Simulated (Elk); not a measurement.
# Energy-loss spectra of HfB at finite momentum

What would EELS show for HfB at finite q?

Program: Elk 11.2.3 (patched build). Level of theory: DFT, PBE, all-electron APW+lo, Dirac cores, scalar-relativistic bands, RPA, finite momentum transfer. Results are calculated unless marked as measured.

## 1. Set-up

Symmetry: Fm-3m, No. 225, cubic system. The conventional cell has a = 4.620 Å, b = 4.620 Å, c = 4.620 Å, α = 90.00°, β = 90.00°, γ = 90.00°. Nearest to Hf lie 6 B at 2.31 Å. B has 6 Hf at 2.31 Å nearest. Farther neighbours are not listed.

## 2. Ground state

The self-consistent density comes first; it also tells whether there is a gap, which decides the occupations and the need for a Drude term.

This step: DFT, PBE, all-electron APW+lo, Dirac cores, scalar-relativistic bands, ground state (Elk 11.2.3 (patched build)).

File elk.in:

```
tasks
  0
  120

xctype
  20

nempty
  10

lorbcnd
  .true.

rgkmax
  7.0

swidth
  0.0018375

maxscl
  100

epsengy
  1e-05

sppath
  './'

avec
  0.000000000000 4.365267347886 4.365267347886
  4.365267347886 0.000000000000 4.365267347886
  4.365267347886 4.365267347886 0.000000000000

atoms
  2
  'Hf.in'
  1
  0.500000000000 0.500000000000 0.500000000000   0.000 0.000 0.000
  'B.in'
  1
  0.000000000000 0.000000000000 0.000000000000   0.000 0.000 0.000

ngridk
  9 9 9
```

Started as:

```sh
> OMP_NUM_THREADS=2 elk
```

Numbers of over 12 decimals in the logs are rounded to 6 here.

Output:

```text
┌─────────────────────────┐
│ Elk code version 11.2.3 │
└─────────────────────────┘

All units are atomic (Hartree, Bohr, etc.)

┌─────────────────────────────────────────────────┐
│ Ground-state run starting from atomic densities │
└─────────────────────────────────────────────────┘

Lattice vectors :
   0.000000000       4.365267348       4.365267348
   4.365267348       0.000000000       4.365267348
   4.365267348       4.365267348       0.000000000

Reciprocal lattice vectors :
 -0.7196793239      0.7196793239      0.7196793239
[...]
interstitial                :    2.759689794
 muffin-tins (core leakage)
  species : 1 (Hf)
   atom 1                    :    70.44415364     (  0.9750965688E-06)
  species : 2 (B)
   atom 1                    :    3.796156565     (  0.1517848871E-03)
 total in muffin-tins        :    74.24031021
 total calculated charge     :    77.00044252
 total charge                :    77.00000000
 error                       :   0.4425248128E-03

┌──────────────────────────────┐
│ Self-consistent loop stopped │
└──────────────────────────────┘

Warning : core states of species 2 leak from the muffin-tin :   0.1517848871E-03

Wrote STATE.OUT
[key lines of the parts left out:]
total energy                :     -15122.703214944
```

Wall time 13 s (2 threads of Intel Xeon Platinum 8488C (Sapphire Rapids), shared host); peak memory 0.07 GiB.

Read-outs, printed or worked out from the files:

```
total energy           : -15123 Ha
Fermi energy           : 10.19 eV
DOS at the Fermi level : 0.7225 states/eV/cell
```

There are states at the Fermi level within the smearing, so the occupations stay smeared.

## 3. Loss at finite momentum

The inverse dielectric function at finite momentum is what electrons and inelastic X-rays measure.

This step: DFT, PBE, all-electron APW+lo, Dirac cores, scalar-relativistic bands, RPA, finite momentum transfer (Elk 11.2.3 (patched build)).

elk.in: that of step 2 with these lines changed.

```diff
@@ -1,4 +1,12 @@
 tasks
-  0
-  120
+  320
+
+fxctype
+  1
+
+gmaxrf
+  2.5
+
+vecql
+  0.444444444444 0.000000000000 0.000000000000
 
@@ -17,9 +25,7 @@
 swidth
-  0.0018375
+  0.0110248
 
-maxscl
-  100
-
-epsengy
-  1e-05
+wplot
+  400 100 0
+  0.0 1.10248
```

Started as:

```sh
> OMP_NUM_THREADS=2 elk
```

Output:

```text
┌─────────────────────────────────┐
│ Elk code version 11.2.3 started │
└─────────────────────────────────┘

Info(readinput): the functional depends on the density's gradient
 muffin-tin radial points multiplied by    2.00000
 (not where nrmtscf is given)

┌────────────────────┐
│ Current task : 320 │
└────────────────────┘
Info(checkmt): changed muffin-tin radius of species 1 (Hf) from   2.8000 to   2.6267
Info(checkmt): changed muffin-tin radius of species 2 (B) from   1.8000 to   1.6886

Info(findsymcrys): atomic basis shift (lattice) :
  0.5000000000      0.5000000000      0.5000000000
See GEOMETRY.OUT for new atomic positions

Info(tddftlr):
 Dielectric tensor written to EPSILON_TDDFT.OUT
 Inverse written to EPSINV_TDDFT.OUT
 q-vector (lattice coordinates) :
  0.4444444444       0.000000000       0.000000000
 q-vector length :   0.5540094018

┌──────────────────┐
│ Elk code stopped │
└──────────────────┘
```

It took 4.5 min on 2 threads; peak memory 0.12 GiB; 9 min of CPU time.

Read-outs, printed or worked out from the files:

```
centre of weight of the strongest loss peak in the window : 23.59 eV
```

|q| = 1.05 Å⁻¹. The momentum lies along (-0.58, 0.58, 0.58); sum at mesh points, not converged in k. The loss function −Im 1/ε(q,E), q = 1.05 Å⁻¹ by energy loss; read off at these points:

| energy loss (eV) | loss function −Im 1/ε(q,E), q = 1.05 Å⁻¹ |
| --- | --- |
| 1.0 | 0.0247 |
| 2.0 | 0.0465 |
| 3.0 | 0.0565 |
| 4.0 | 0.0674 |
| 5.0 | 0.0817 |
| 6.0 | 0.103 |
| 7.0 | 0.162 |
| 8.0 | 0.190 |
| 9.0 | 0.225 |
| 10.0 | 0.321 |
| 11.0 | 0.312 |
| 12.0 | 0.272 |
| 13.0 | 0.301 |
| 14.0 | 0.402 |
| 15.0 | 0.372 |
| 16.0 | 0.501 |
| 17.0 | 0.508 |
| 18.0 | 0.633 |
| 19.0 | 0.827 |
| 20.0 | 0.879 |
| 21.0 | 1.03 |
| 22.0 | 1.03 |
| 23.0 | 1.04 |
| 24.0 | 1.17 |
| 24.5 | 1.25 |
| 25.0 | 1.17 |
| 26.0 | 1.21 |
| 27.0 | 0.961 |
| 28.0 | 0.707 |
| 29.0 | 0.624 |

The loss function −Im 1/ε(q,E), q = 1.05 Å⁻¹ has its highest peak at 24.5 eV.

## 4. Loss at larger momentum

elk.in: that of step 3 with these lines changed.

```diff
@@ -10,3 +10,3 @@
 vecql
-  0.444444444444 0.000000000000 0.000000000000
+  1.555555555556 0.000000000000 0.000000000000
 
@@ -29,3 +29,3 @@
   400 100 0
-  0.0 1.10248
+  0.0 1.46997
```

Started as:

```sh
> OMP_NUM_THREADS=2 elk
```

Output:

```text
┌─────────────────────────────────┐
│ Elk code version 11.2.3 started │
└─────────────────────────────────┘

Info(readinput): the functional depends on the density's gradient
 muffin-tin radial points multiplied by    2.00000
 (not where nrmtscf is given)

┌────────────────────┐
│ Current task : 320 │
└────────────────────┘
Info(checkmt): changed muffin-tin radius of species 1 (Hf) from   2.8000 to   2.6267
Info(checkmt): changed muffin-tin radius of species 2 (B) from   1.8000 to   1.6886

Info(findsymcrys): atomic basis shift (lattice) :
  0.5000000000      0.5000000000      0.5000000000
See GEOMETRY.OUT for new atomic positions

Info(tddftlr):
 Dielectric tensor written to EPSILON_TDDFT.OUT
 Inverse written to EPSINV_TDDFT.OUT
 q-vector (lattice coordinates) :
   1.555555556       0.000000000       0.000000000
 q-vector length :    1.939032906

┌──────────────────┐
│ Elk code stopped │
└──────────────────┘
```

Wall time 4.1 min (2 threads); peak memory 0.11 GiB.

The loss function −Im 1/ε(q,E), q = 3.66 Å⁻¹ has structure finer than the step of the table below, so its rows give means over 1 eV, whole bins alone (the curve runs from 0.1000 to 37.8 eV). Peaks (eV: height): 17.6: 0.112, 26.8: 0.119, 32.6: 0.174, 36.6: 0.184.

|q| = 3.66 Å⁻¹. The momentum lies along (-0.58, 0.58, 0.58); shown as far as the bands summed reach, 38 eV; sum at mesh points, not converged in k. Loss function −Im 1/ε(q,E), q = 3.66 Å⁻¹ against energy loss; means over each step:

| energy loss (eV) | loss function −Im 1/ε(q,E), q = 3.66 Å⁻¹ |
| --- | --- |
| 1 | 0.0128 |
| 2 | 0.0210 |
| 3 | 0.0280 |
| 4 | 0.0352 |
| 5 | 0.0371 |
| 6 | 0.0405 |
| 7 | 0.0456 |
| 8 | 0.0523 |
| 9 | 0.0604 |
| 10 | 0.0525 |
| 11 | 0.0484 |
| 12 | 0.0615 |
| 13 | 0.0825 |
| 14 | 0.0857 |
| 15 | 0.0913 |
| 16 | 0.0904 |
| 17 | 0.105 |
| 18 | 0.102 |
| 19 | 0.0886 |
| 20 | 0.0845 |
| 21 | 0.0674 |
| 22 | 0.0646 |
| 23 | 0.0700 |
| 24 | 0.0938 |
| 25 | 0.105 |
| 26 | 0.102 |
| 27 | 0.111 |
| 28 | 0.0979 |
| 29 | 0.0992 |
| 30 | 0.129 |
| 31 | 0.139 |
| 32 | 0.150 |
| 33 | 0.160 |
| 34 | 0.148 |
| 35 | 0.174 |
| 36 | 0.169 |
| 37 | 0.175 |

## 5. Summary of results

```
centre of weight of the strongest loss peak in the window (loss at finite momentum, q = 1.05 per Å) : 23.6 eV
```

At q = 1.05 Å⁻¹ the loss function has distinct maxima near 10.1 eV, 20.9 eV, 24.5 eV and 25.9 eV. Heights and fine structure depend on the k-mesh and the broadening typed. Spin-orbit coupling is left out although heavy atoms are present. The window ends at 30 eV, and stronger loss can lie above it. Besides steps told in other documents, this task had 4 runs with a known fault of program or setting; those not told in a step above aren't shown.

[Machine, clock and banner lines and Python warnings are left out of the logs.]

[Logs are printed without paths, hosts, clocks, repeated set-up lines and the standing remarks that a program may print on its own settings, such as how far it seeks lower states.]

[Hosts, paths, dates, database ids (printed as entryN), source tags and the programs' standing remarks are cut or masked in the printed files.]
